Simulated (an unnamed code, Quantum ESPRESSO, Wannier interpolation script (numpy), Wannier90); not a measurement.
# Fe4N: intrinsic Hall effects, part 2 of 3

Wanted: a Wannier model of Fe4N with spin–orbit coupling, checked against the run, and its Hall response.

Quantum ESPRESSO and Wannier90; PBE, plane waves, spinors with spin–orbit coupling; Wannier interpolation.

So far. Step 2 (Self-consistent run): The run ends ferromagnetic, in the typed pattern.

### Step 7. Check of the interpolation

Level of this step: PBE plane-wave DFT on spinors with spin-orbit coupling, PseudoDojo norm-conserving fully relativistic potentials; Wannier interpolation (Wannier90).

Before any sum the model is held against the path.

File w.win:

```
(the same file with)
geninterp = true
```

Launch:

```
OMP_NUM_THREADS=1 postw90.x w > geninterp.out
```

Output:

```text
[excerpt: banners, tables of k-points and intermediate centres left out]
                                    SYSTEM
                                    ------
                              Lattice Vectors (Ang)
                    a_1     3.673673   0.000000   0.000000
                    a_2     0.000000   3.673673   0.000000
                    a_3     0.000000   0.000000   3.673673
                   Unit Cell Volume:      49.57943  (Ang^3)
                        Reciprocal-Space Vectors (Ang^-1)
                    b_1     1.710328   0.000000   0.000000
                    b_2     0.000000   1.710328   0.000000
                    b_3     0.000000   0.000000   1.710328
 *----------------------------------------------------------------------------*
 |   Site       Fractional Coordinate          Cartesian Coordinate (Ang)     |
 +----------------------------------------------------------------------------+
 | fe   1   0.00000   0.50000   0.50000   |    0.00000   1.83684   1.83684    |
 | fe   2   0.50000   0.50000   0.00000   |    1.83684   1.83684   0.00000    |
 | fe   3   0.50000   0.00000   0.50000   |    1.83684   0.00000   1.83684    |
 | fe   4   0.00000   0.00000   0.00000   |    0.00000   0.00000   0.00000    |
 | n    1   0.50000   0.50000   0.50000   |    1.83684   1.83684   1.83684    |
 *----------------------------------------------------------------------------*
 *-------------------------------- POSTW90 -----------------------------------*
 |  Number of Wannier Functions               :                80             |
 |  Number of electrons per state             :                 1             |
 |  Scissor shift applied to conduction bands :             0.000             |
 |  Number of valence bands                   :       not defined             |
[... cut ...]
 |  Global interpolation k-points defined     :                 F             |
 *----------------------------------------------------------------------------*
 *----------------------------------------------------------------------------*
 *------------------------Generic Band Interpolation--------------------------*
 |  Compute Properties at given k-points      :                 T             |
 |  Calculate band gradients                  :                 F             |
 |  Write data into a single file             :                 T             |
 *----------------------------------------------------------------------------*
 *---------------------------------- K-MESH ----------------------------------*
 +----------------------------------------------------------------------------+
 |                    Distance to Nearest-Neighbour Shells                    |
 |                    ------------------------------------                    |
 |          Shell             Distance (Ang^-1)          Multiplicity         |
 |          -----             -----------------          ------------         |
 +----------------------------------------------------------------------------+
 | The b-vectors are chosen automatically                                     |
 | The following shells are used:                       1                     |
 +----------------------------------------------------------------------------+
 |                        Shell   # Nearest-Neighbours                        |
 |                        -----   --------------------                        |
 |                          1               6                                 |
 +----------------------------------------------------------------------------+
 | Completeness relation is fully satisfied [Eq. (B1), PRB 56, 12847 (1997)]  |
 +----------------------------------------------------------------------------+
 |                  b_k Vectors (Ang^-1) and Weights (Ang^2)                  |
 |                  ----------------------------------------                  |
 |            No.         b_k(x)      b_k(y)      b_k(z)        w_b           |
 |            ---        --------------------------------     --------        |
 +----------------------------------------------------------------------------+
 |                           b_k Directions (Ang^-1)                          |
 |                           -----------------------                          |
 |            No.           x           y           z                         |
 |            ---        --------------------------------                     |
 +----------------------------------------------------------------------------+
 Reading restart information from file w.chk :
 written on   at 23:44:25 ... done
 *---------------------------------------------------------------------------*
 |                      Generic Band Interpolation routines                  |
 *---------------------------------------------------------------------------*
 |                                All done.                                  |
 *---------------------------------------------------------------------------*
 *===========================================================================*
 *===========================================================================*
 All done: postw90 exiting
[key lines of the parts left out:]
|  Fermi energy (eV)                         :             0.000             |
```

Wannier model against the run's bands. Electronic bands along the path, in eV, zero at the Fermi level; # counts the bands kept:

| point | #30 | #31 | #32 | #33 | #34 | #35 | #36 | #37 |
| --- | --- | --- | --- | --- | --- | --- | --- | --- |
| Γ | -0.64 | -0.56 | -0.54 | -0.52 | 0.17 | 0.17 | 1.79 | 1.80 |
| halfway | -0.76 | -0.65 | -0.27 | -0.23 | 0.18 | 0.19 | 1.21 | 1.24 |
| X | -0.67 | -0.64 | -0.22 | 0.10 | 0.11 | 0.14 | 0.40 | 0.44 |
| halfway | -0.91 | -0.51 | -0.14 | -0.11 | -0.01 | 0.39 | 0.50 | 0.72 |
| M | -0.67 | -0.67 | 0.01 | 0.01 | 0.18 | 0.39 | 0.60 | 0.73 |
| halfway | -0.53 | -0.36 | -0.18 | -0.13 | -0.08 | 0.02 | 1.05 | 1.07 |
| Γ | -0.64 | -0.56 | -0.54 | -0.52 | 0.17 | 0.17 | 1.79 | 1.80 |
| halfway | -0.66 | -0.63 | 0.07 | 0.09 | 0.44 | 0.45 | 0.50 | 0.57 |
| R | -0.73 | -0.73 | -0.63 | -0.60 | -0.58 | -0.25 | -0.24 | 1.50 |
| halfway | -0.88 | -0.71 | -0.35 | 0.00 | 0.07 | 0.09 | 0.73 | 1.18 |
| X | -0.67 | -0.64 | -0.22 | 0.10 | 0.11 | 0.14 | 0.40 | 0.44 |

The same for DFT:

| point | #30 | #31 | #32 | #33 | #34 | #35 | #36 | #37 |
| --- | --- | --- | --- | --- | --- | --- | --- | --- |
| Γ | -0.64 | -0.56 | -0.54 | -0.52 | 0.17 | 0.17 | 1.79 | 1.80 |
| X | -0.67 | -0.64 | -0.22 | 0.10 | 0.11 | 0.14 | 0.40 | 0.44 |
| M | -0.67 | -0.67 | 0.01 | 0.01 | 0.18 | 0.39 | 0.60 | 0.73 |
| Γ | -0.64 | -0.56 | -0.54 | -0.52 | 0.17 | 0.17 | 1.79 | 1.80 |
| R | -0.73 | -0.73 | -0.63 | -0.60 | -0.58 | -0.25 | -0.24 | 1.50 |
| X | -0.67 | -0.64 | -0.22 | 0.10 | 0.11 | 0.14 | 0.40 | 0.44 |

Numbers from this step:

* miss along the path near the Fermi energy, r.m.s.: 0.0067 eV
* miss along the path near the Fermi energy, largest: 0.1022 eV

### Step 8. Hall conductivity by postw90

postw90 sums the same curvature point by point at zero temperature, here on a coarse mesh as a check of size and sign.

File w.win:

```
(the same file with)
berry = true
berry_task = ahc
berry_kmesh = 12 12 12
berry_curv_adpt_kmesh = 5
berry_curv_adpt_kmesh_thresh = 50
fermi_energy_min = 18.1060
fermi_energy_max = 20.1060
fermi_energy_step = 0.1
```

Launch:

```
OMP_NUM_THREADS=1 mpirun -n 4 postw90.x w > ahc.out
```

Output:

```text
[excerpt: banners, tables of k-points and intermediate centres left out]
                                    SYSTEM
                                    ------
                              Lattice Vectors (Ang)
                    a_1     3.673673   0.000000   0.000000
                    a_2     0.000000   3.673673   0.000000
                    a_3     0.000000   0.000000   3.673673
                   Unit Cell Volume:      49.57943  (Ang^3)
                        Reciprocal-Space Vectors (Ang^-1)
                    b_1     1.710328   0.000000   0.000000
                    b_2     0.000000   1.710328   0.000000
                    b_3     0.000000   0.000000   1.710328
 *----------------------------------------------------------------------------*
 |   Site       Fractional Coordinate          Cartesian Coordinate (Ang)     |
 +----------------------------------------------------------------------------+
 | fe   1   0.00000   0.50000   0.50000   |    0.00000   1.83684   1.83684    |
 | fe   2   0.50000   0.50000   0.00000   |    1.83684   1.83684   0.00000    |
 | fe   3   0.50000   0.00000   0.50000   |    1.83684   0.00000   1.83684    |
 | fe   4   0.00000   0.00000   0.00000   |    0.00000   0.00000   0.00000    |
 | n    1   0.50000   0.50000   0.50000   |    1.83684   1.83684   1.83684    |
 *----------------------------------------------------------------------------*
 *-------------------------------- POSTW90 -----------------------------------*
 |  Number of Wannier Functions               :                80             |
 |  Number of electrons per state             :                 1             |
 |  Scissor shift applied to conduction bands :             0.000             |
 |  Number of valence bands                   :       not defined             |
[... cut ...]
 ==========  -496.5474  -496.5474    -0.0000
 Fermi energy (ev):   19.1060
  Points triggering refinement:   32( 1.85%)
 AHC (S/cm)       x          y          z
 ==========  -360.9910  -360.9910    -0.0000
 Fermi energy (ev):   19.2060
  Points triggering refinement:   38( 2.20%)
 AHC (S/cm)       x          y          z
 ==========  -435.8057  -435.8057    -0.0000
 Fermi energy (ev):   19.3060
  Points triggering refinement:    8( 0.46%)
 AHC (S/cm)       x          y          z
 ==========  -203.2195  -203.2195    -0.0000
 Fermi energy (ev):   19.4060
  Points triggering refinement:   10( 0.58%)
 AHC (S/cm)       x          y          z
 ==========  -348.9200  -348.9200    -0.0000
 Fermi energy (ev):   19.5060
  Points triggering refinement:   24( 1.39%)
 AHC (S/cm)       x          y          z
 ==========  -128.6217  -128.6217    -0.0000
 Fermi energy (ev):   19.6060
  Points triggering refinement:   12( 0.69%)
 AHC (S/cm)       x          y          z
 ==========  -425.3631  -425.3631    -0.0000
 Fermi energy (ev):   19.7060
  Points triggering refinement:   16( 0.93%)
 AHC (S/cm)       x          y          z
 ==========  -301.7295  -301.7295    -0.0000
 Fermi energy (ev):   19.8060
  Points triggering refinement:    0( 0.00%)
 AHC (S/cm)       x          y          z
 ==========  -178.4072  -178.4072    -0.0000
 Fermi energy (ev):   19.9060
  Points triggering refinement:    3( 0.17%)
 AHC (S/cm)       x          y          z
 ==========  -348.6942  -348.6942    -0.0000
 Fermi energy (ev):   20.0060
  Points triggering refinement:   41( 2.37%)
 AHC (S/cm)       x          y          z
 ==========  -388.7719  -388.7719     0.0000
 Fermi energy (ev):   20.1060
  Points triggering refinement:   64( 3.70%)
 AHC (S/cm)       x          y          z
 ==========  -212.5117  -212.5117    -0.0000
 *===========================================================================*
 *===========================================================================*
 All done: postw90 exiting
```

T = 0 K, mesh [12, 12, 12]. Table of anomalous Hall conductivity, yz = zx by shift of the Fermi energy, zero at the Fermi energy typed for the model:

| shift of the Fermi energy (eV) | anomalous Hall conductivity, yz = zx (S/cm) |
| --- | --- |
| -1.000 | -9.3 |
| -0.900 | -357 |
| -0.800 | -251 |
| -0.700 | -601 |
| -0.600 | -285 |
| -0.500 | -187 |
| -0.400 | -315 |
| -0.300 | -292 |
| -0.200 | -648 |
| -0.100 | -496 |
| 0.000 | -361 |
| 0.100 | -436 |
| 0.200 | -203 |
| 0.300 | -349 |
| 0.400 | -129 |
| 0.500 | -425 |
| 0.600 | -302 |
| 0.700 | -178 |
| 0.800 | -349 |
| 0.900 | -389 |
| 1.000 | -212 |

The scan is centred on the Fermi energy typed for the model. At zero temperature and on this coarse mesh it is a rough check: at zero shift it gives (-361, -361, 0) S/cm, and the dense sum at 300 K, made further on, gives (-1134, -1134, 0). The two lie far apart, so the check confirms nothing.

[end of part 2 of 3]

[Logs and program files are shortened in this print: banners, set-up blocks, solver, clock and traceback lines can be left out without a mark of their own.]

[Logs are printed without paths, hosts, clocks, repeated set-up lines and the standing remarks that a program may print on its own settings, such as how far it seeks lower states.]

[Hosts, paths, dates, database ids (printed as entryN), source tags and the programs' standing remarks are cut or masked in the printed files.]

[Where a cell is said to come from a database of computed structures, the database is the Materials Project.]

[Lattice constants of own cells that a recipe calls measured were typed without a cited source.]

[This study's Quantum ESPRESSO runs used version 7.5.]
